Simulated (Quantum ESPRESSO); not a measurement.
## BN (P6_3/mmc): phonons against volume

Wanted: mode Grüneisen parameters of BN and a free-energy fit over volumes.

Experimental results on record:
- volume expansion coefficient 39.6 1e-6/K near room temperature (given in “Anisotropic thermo-mechanical response of layered hexagonal boron nitride and black phosphorus: application as a simultaneous pressure and temperature sensor”, 2023, arxiv:2307.07533)

Method: DFT PBE, scalar-relativistic, plane waves, SSSP efficiency pseudopotentials, in Quantum ESPRESSO 7.5.

The experiments to compare with:

“Anisotropic thermo-mechanical response of layered hexagonal boron nitride and black phosphorus: application as a simultaneous pressure and temperature sensor” (2023, arxiv:2307.07533) reports for BN, hexagonal layered, AA' stacking, by synchrotron powder XRD, Le Bail (commercial high-purity powder, 300 K): lattice constant a (a at 300 K) 2.5069 ± 0.0002 Å [300 K value from polynomial fit to temperature-dependent data]; lattice constant c (c at 300 K) 6.6706 ± 0.0007 Å [300 K value from linear fit to temperature-dependent data].

The database entry behind the starting cell differs from later determinations by our own check (about 0.3 % short, minor phase), so it need not match the best structure at ambient conditions.

## 1. Set-up

Symmetry: P6_3/mmc, No. 194, hexagonal system. The conventional cell has a = 2.498 Å, b = 2.498 Å, c = 6.636 Å, α = 90.00°, β = 90.00°, γ = 120.00°. Nearest to B lie 3 N at 1.44 Å. Nearest to N lie 3 B at 1.44 Å. Farther neighbours and most contacts between anions are not listed.

Structure file:

```cif
data_structure
_symmetry_space_group_name_H-M 'P 1'
_symmetry_Int_Tables_number 1
_cell_length_a 2.4982
_cell_length_b 2.4982
_cell_length_c 6.6357
_cell_angle_alpha 90.000
_cell_angle_beta 90.000
_cell_angle_gamma 120.000
_cell_volume 35.87
loop_
_atom_site_label
_atom_site_type_symbol
_atom_site_fract_x
_atom_site_fract_y
_atom_site_fract_z
_atom_site_occupancy
B1 B 0.33333 0.66667 0.25000 1
B2 B 0.66667 0.33333 0.75000 1
N3 N 0.33333 0.66667 0.75000 1
N4 N 0.66667 0.33333 0.25000 1
```

## 2. Probe on a coarse mesh

A cheap single point shows whether the cell is a metal or an insulator and how far it is from rest; that sets the k-mesh and the occupations of what follows.

File probe.in:

```
&CONTROL
  calculation = 'scf'
  prefix      = 'x'
  outdir      = './tmp'
  pseudo_dir  = './pseudo'
  tprnfor     = .true.
  tstress     = .true.
  verbosity   = 'high'
/
&SYSTEM
  ibrav       = 0
  nat         = 4
  ntyp        = 2
  ecutwfc     = 60.0
  ecutrho     = 480.0
  occupations = 'smearing'
  smearing    = 'gaussian'
  degauss     = 0.01
/
&ELECTRONS
  conv_thr         = 1.0d-07
  mixing_beta      = 0.7
  electron_maxstep = 100
/
ATOMIC_SPECIES
 B      10.8100  B.upf
 N      14.0070  N.upf
CELL_PARAMETERS angstrom
     2.498240000    0.000000000    0.000000000
    -1.249120000    2.163539305    0.000000000
     0.000000000    0.000000000    6.635700000
ATOMIC_POSITIONS crystal
 B      0.333333333   0.666666667   0.250000000
 B      0.666666667   0.333333333   0.750000000
 N      0.333333333   0.666666667   0.750000000
 N      0.666666667   0.333333333   0.250000000
K_POINTS automatic
 9 9 4 0 0 0
```

Started as:

```sh
> OMP_NUM_THREADS=1 mpirun -n 8 pw.x -nk 8 -in probe.in > probe.out
```

Output:

```text
Program PWSCF v.7.5

     This program is part of the open-source Quantum ESPRESSO suite
     for quantum simulation of materials; please cite
         "P. Giannozzi et al., J. Phys.:Condens. Matter 21 395502 (2009);
         "P. Giannozzi et al., J. Phys.:Condens. Matter 29 465901 (2017);
         "P. Giannozzi et al., J. Chem. Phys. 152 154105 (2020);
     in publications or presentations arising from this work. More details at

     Message from routine setup:
     using ibrav=0 with symmetry is DISCOURAGED, use correct ibrav instead

     G-vector sticks info
     --------------------
     sticks:   dense  smooth     PW     G-vecs:    dense   smooth      PW
     Sum         745     367    121                43095    15175    2699

     Using Slab Decomposition

     bravais-lattice index     =            0
     lattice parameter (alat)  =       4.7210  a.u.
     unit-cell volume          =     242.0373 (a.u.)^3
     number of atoms/cell      =            4
     number of atomic types    =            2
     number of electrons       =        16.00
     number of Kohn-Sham states=           12
     kinetic-energy cutoff     =      60.0000  Ry
     charge density cutoff     =     480.0000  Ry
     scf convergence threshold =      1.0E-07
     mixing beta               =       0.7000
     number of iterations used =            8  plain     mixing
     Exchange-correlation= PBE
                           (   1   4   3   4   0   0   0)

     celldm(1)=   4.720989  celldm(2)=   0.000000  celldm(3)=   0.000000
     celldm(4)=   0.000000  celldm(5)=   0.000000  celldm(6)=   0.000000

     crystal axes: (cart. coord. in units of alat)
               a(1) = (   1.000000   0.000000   0.000000 )
               a(2) = (  -0.500000   0.866025   0.000000 )
               a(3) = (   0.000000   0.000000   2.656150 )

     reciprocal axes: (cart. coord. in units 2 pi/alat)
               b(1) = (  1.000000  0.577350 -0.000000 )
               b(2) = (  0.000000  1.154701  0.000000 )
               b(3) = (  0.000000 -0.000000  0.376485 )

     PseudoPot. # 1 for B  read from file:
     ./pseudo/B.upf
     Pseudo is Ultrasoft + core correction, Zval =  3.0
     Using radial grid of  781 points,  4 beta functions with:
                l(1) =   0
                l(2) =   0
                l(3) =   1
                l(4) =   1
     Q(r) pseudized with  8 coefficients,  rinner =    1.100   1.100   1.100

     PseudoPot. # 2 for N  read from file:
     ./pseudo/N.upf
     Pseudo is Ultrasoft + core correction, Zval =  5.0
     Using radial grid of 1085 points,  4 beta functions with:
                l(1) =   0
                l(2) =   0
                l(3) =   1
                l(4) =   1
     Q(r) pseudized with 0 coefficients

     atomic species   valence    mass     pseudopotential
     B                 3.00    10.81000     B ( 1.00)
     N                 5.00    14.00700     N ( 1.00)

     24 Sym. Ops., with inversion, found (12 have fractional translation)

                                    s                        frac. trans.

      isym =  1     identity

 cryst.   s( 1) = (     1          0          0      )
                  (     0          1          0      )
                  (     0          0          1      )

 cart.    s( 1) = (  1.0000000  0.0000000  0.0000000 )
                  (  0.0000000  1.0000000  0.0000000 )
                  (  0.0000000  0.0000000  1.0000000 )

      isym =  2     180 deg rotation - cart. axis [0,0,1]

 cryst.   s( 2) = (    -1          0          0      )    f =(  0.0000000 )
                  (     0         -1          0      )       (  0.0000000 )
                  (     0          0          1      )       ( -0.5000000 )

 cart.    s( 2) = ( -1.0000000  0.0000000  0.0000000 )    f =(  0.0000000 )
                  (  0.0000000 -1.0000000  0.0000000 )       (  0.0000000 )
                  (  0.0000000  0.0000000  1.0000000 )       ( -1.3280750 )

      isym =  3     180 deg rotation - cart. axis [0,1,0]

 cryst.   s( 3) = (    -1          0          0      )    f =(  0.0000000 )
                  (     1          1          0      )       (  0.0000000 )
                  (     0          0         -1      )       (  0.5000000 )

 cart.    s( 3) = ( -1.0000000  0.0000000  0.0000000 )    f =(  0.0000000 )
                  (  0.0000000  1.0000000  0.0000000 )       (  0.0000000 )
                  (  0.0000000  0.0000000 -1.0000000 )       (  1.3280750 )

      isym =  4     180 deg rotation - cart. axis [1,0,0]

 cryst.   s( 4) = (     1          0          0      )
                  (    -1         -1          0      )
                  (     0          0         -1      )

 cart.    s( 4) = (  1.0000000  0.0000000  0.0000000 )
                  (  0.0000000 -1.0000000  0.0000000 )
                  (  0.0000000  0.0000000 -1.0000000 )

      isym =  5      60 deg rotation - cryst. axis [0,0,1]

 cryst.   s( 5) = (     1          1          0      )    f =(  0.0000000 )
                  (    -1          0          0      )       (  0.0000000 )
                  (     0          0          1      )       ( -0.5000000 )

 cart.    s( 5) = (  0.5000000 -0.8660254  0.0000000 )    f =(  0.0000000 )
                  (  0.8660254  0.5000000  0.0000000 )       (  0.0000000 )
                  (  0.0000000  0.0000000  1.0000000 )       ( -1.3280750 )

      isym =  6      60 deg rotation - cryst. axis [0,0,-1]

 cryst.   s( 6) = (     0         -1          0      )    f =(  0.0000000 )
                  (     1          1          0      )       ( -0.0000000 )
                  (     0          0          1      )       ( -0.5000000 )

 cart.    s( 6) = (  0.5000000  0.8660254  0.0000000 )    f =(  0.0000000 )
                  ( -0.8660254  0.5000000  0.0000000 )       ( -0.0000000 )
                  (  0.0000000  0.0000000  1.0000000 )       ( -1.3280750 )

      isym =  7     120 deg rotation - cryst. axis [0,0,1]

 cryst.   s( 7) = (     0          1          0      )
                  (    -1         -1          0      )
                  (     0          0          1      )

 cart.    s( 7) = ( -0.5000000 -0.8660254  0.0000000 )
                  (  0.8660254 -0.5000000  0.0000000 )
                  (  0.0000000  0.0000000  1.0000000 )

      isym =  8     120 deg rotation - cryst. axis [0,0,-1]

 cryst.   s( 8) = (    -1         -1          0      )
                  (     1          0          0      )
                  (     0          0          1      )

 cart.    s( 8) = ( -0.5000000  0.8660254  0.0000000 )
[...]
k = 0.1111 0.4491 0.0000 (  1903 PWs)   bands (ev):

[...]
k = 0.1111 0.4491 0.0941 (  1910 PWs)   bands (ev):

[...]
k = 0.1111 0.4491-0.1882 (  1906 PWs)   bands (ev):

[...]
k = 0.1111 0.5774 0.0000 (  1894 PWs)   bands (ev):

[...]
k = 0.1111 0.5774 0.0941 (  1904 PWs)   bands (ev):

[...]
k = 0.1111 0.5774-0.1882 (  1902 PWs)   bands (ev):

[...]
k = 0.2222 0.3849 0.0000 (  1894 PWs)   bands (ev):

[...]
k = 0.2222 0.3849 0.0941 (  1908 PWs)   bands (ev):

[...]
occupation numbers
[...]
k = 0.2222 0.3849-0.1882 (  1906 PWs)   bands (ev):

[...]
occupation numbers
[...]
k = 0.2222 0.5132 0.0000 (  1904 PWs)   bands (ev):

[...]
occupation numbers
[...]
k = 0.2222 0.5132 0.0941 (  1898 PWs)   bands (ev):

[...]
occupation numbers
[...]
k = 0.2222 0.5132-0.1882 (  1900 PWs)   bands (ev):

    -9.5569  -9.5569  -3.3904  -3.3904  -1.3404  -1.3404   4.2190   4.2190
     9.8396   9.8396  17.1934  17.1935

     occupation numbers
     1.0000   1.0000   1.0000   1.0000   1.0000   1.0000   1.0000   1.0000
     0.0000   0.0000   0.0000   0.0000

          k = 0.3333 0.5774 0.0000 (  1908 PWs)   bands (ev):

    -9.2217  -9.2217  -3.2443  -3.0843  -2.3753  -2.3753   4.6887   4.6887
     9.6712   9.6712  15.5895  18.0624

     occupation numbers
     1.0000   1.0000   1.0000   1.0000   1.0000   1.0000   1.0000   1.0000
     0.0000   0.0000   0.0000   0.0000

          k = 0.3333 0.5774 0.0941 (  1887 PWs)   bands (ev):

    -9.2215  -9.2215  -3.2213  -3.1082  -2.3788  -2.3788   4.7281   4.7281
     9.5629   9.5629  15.9119  18.3809

     occupation numbers
     1.0000   1.0000   1.0000   1.0000   1.0000   1.0000   1.0000   1.0000
     0.0000   0.0000   0.0000   0.0000

          k = 0.3333 0.5774-0.1882 (  1884 PWs)   bands (ev):

    -9.2213  -9.2213  -3.1653  -3.1653  -2.3823  -2.3823   4.7684   4.7684
     9.4561   9.4561  16.8214  16.8215

     occupation numbers
     1.0000   1.0000   1.0000   1.0000   1.0000   1.0000   1.0000   1.0000
     0.0000   0.0000   0.0000   0.0000

     the Fermi energy is     6.9320 ev

!    total energy              =     -53.54280115 Ry
     estimated scf accuracy    <       0.00000006 Ry
     smearing contrib. (-TS)   =      -0.00000000 Ry
     internal energy E=F+TS    =     -53.54280115 Ry

     The total energy is F=E-TS. E is the sum of the following terms:
     one-electron contribution =     -16.16178755 Ry
     hartree contribution      =      16.47122537 Ry
     xc contribution           =     -17.10797282 Ry
     ewald contribution        =     -36.74426616 Ry

     convergence has been achieved in   9 iterations

     Forces acting on atoms (cartesian axes, Ry/au):

     atom    1 type  1   force =     0.00000000    0.00000000   -0.00000000
     atom    2 type  1   force =    -0.00000000   -0.00000000    0.00000000
     atom    3 type  2   force =     0.00000000    0.00000000   -0.00000000
     atom    4 type  2   force =    -0.00000000    0.00000000    0.00000000
     The non-local contrib.  to forces
     atom    1 type  1   force =     0.00000000    0.00000000    0.00000000
     atom    2 type  1   force =     0.00000000   -0.00000000    0.00000000
     atom    3 type  2   force =     0.00000000    0.00000000    0.00000000
     atom    4 type  2   force =     0.00000000    0.00000000    0.00000000
     The ionic contribution  to forces
     atom    1 type  1   force =     0.00000002   -0.00000001   -0.00000000
     atom    2 type  1   force =    -0.00000002    0.00000001    0.00000000
     atom    3 type  2   force =     0.00000002   -0.00000001    0.00000000
     atom    4 type  2   force =    -0.00000002    0.00000001    0.00000000
     The local contribution  to forces
     atom    1 type  1   force =    -0.00000000    0.00000000    0.00000000
     atom    2 type  1   force =     0.00000001   -0.00000000    0.00000000
     atom    3 type  2   force =     0.00000002   -0.00000001   -0.00000001
     atom    4 type  2   force =    -0.00000006    0.00000004   -0.00000001
     The core correction contribution to forces
[...]
The Hubbard contrib.    to forces
     atom    1 type  1   force =     0.00000000    0.00000000    0.00000000
     atom    2 type  1   force =     0.00000000    0.00000000    0.00000000
     atom    3 type  2   force =     0.00000000    0.00000000    0.00000000
     atom    4 type  2   force =     0.00000000    0.00000000    0.00000000
     The SCF correction term to forces
     atom    1 type  1   force =     0.00000000   -0.00000000    0.00000000
     atom    2 type  1   force =    -0.00000000    0.00000000    0.00000000
     atom    3 type  2   force =    -0.00000000    0.00000000    0.00000000
     atom    4 type  2   force =     0.00000000   -0.00000000    0.00000000

     Total force =     0.000000     Total SCF correction =     0.000000

     Computing stress (Cartesian axis) and pressure

          total   stress  (Ry/bohr**3)                   (kbar)     P=       40.17
   0.00031712  -0.00000000   0.00000000           46.65       -0.00        0.00
   0.00000000   0.00031712   0.00000000            0.00       46.65        0.00
   0.00000000   0.00000000   0.00018504            0.00        0.00       27.22

     kinetic stress (kbar)  12304.81      0.00     -0.00
                                0.00  12304.81      0.00
                               -0.00      0.00  13644.20

     local   stress (kbar) -22623.23     -0.00     -0.00
                               -0.00 -22623.23      0.00
                               -0.00      0.00  17111.16

     nonloc. stress (kbar)   3842.46      0.00     -0.00
                                0.00   3842.46      0.00
                                0.00      0.00   3707.65

     hartree stress (kbar)   7471.29     -0.00     -0.00
                               -0.00   7471.29      0.00
                               -0.00      0.00  -4931.72

     exc-cor stress (kbar)  -1578.09      0.00     -0.00
                                0.00  -1578.09      0.00
                               -0.00      0.00  -1688.29

     corecor stress (kbar)  -1423.31     -0.00      0.00
                               -0.00  -1423.31     -0.00
                                0.00     -0.00  -1377.97

     ewald   stress (kbar)   2052.72      0.00      0.00
                                0.00   2052.72     -0.00
                                0.00     -0.00 -26437.82

     hubbard stress (kbar)      0.00      0.00      0.00
                                0.00      0.00      0.00
                                0.00      0.00      0.00

     DFT-D   stress (kbar)      0.00      0.00      0.00
[...]
XDM     stress (kbar)      0.00      0.00      0.00
[...]
dft-nl  stress (kbar)      0.00      0.00      0.00
                                0.00      0.00      0.00
                                0.00      0.00      0.00

     TS-vdW  stress (kbar)      0.00      0.00      0.00
                                0.00      0.00      0.00
                                0.00      0.00      0.00

     MDB     stress (kbar)      0.00      0.00      0.00
                                0.00      0.00      0.00
                                0.00      0.00      0.00

     3D-RISM stress (kbar)      0.00      0.00      0.00
                                0.00      0.00      0.00
                                0.00      0.00      0.00

     Writing all to output data dir ./tmp/x.save/ :
     XML data file, charge density, pseudopotentials, collected wavefunctions

   JOB DONE.
```

Elapsed: 3.5 s, on 8 MPI ranks of Arm Neoverse V2, shared host.

This step gave:

| Property | Result |
| --- | --- |
| volume per atom | 8.967 Å³ |
| pressure | 4.017 GPa |
| gap on the k-mesh | 4.432 eV |

The start is under 4.0 GPa at this level and looks like an insulator or semiconductor on this mesh.

(Part 1 of 9 ends here.)

[Logs are printed without paths, hosts, clocks, repeated set-up lines and the standing remarks that a program may print on its own settings, such as how far it seeks lower states.]

[Hosts, paths, dates, database ids (printed as entryN), source tags and the programs' standing remarks are cut or masked in the printed files.]

[A step with changed settings may run another functional than the one named; its input shows which.]

[Pressures of single members of a volume series are the stress at the run's cutoff; with an incomplete basis they can lie off −dE/dV of the same runs, and they are not shown converged.]
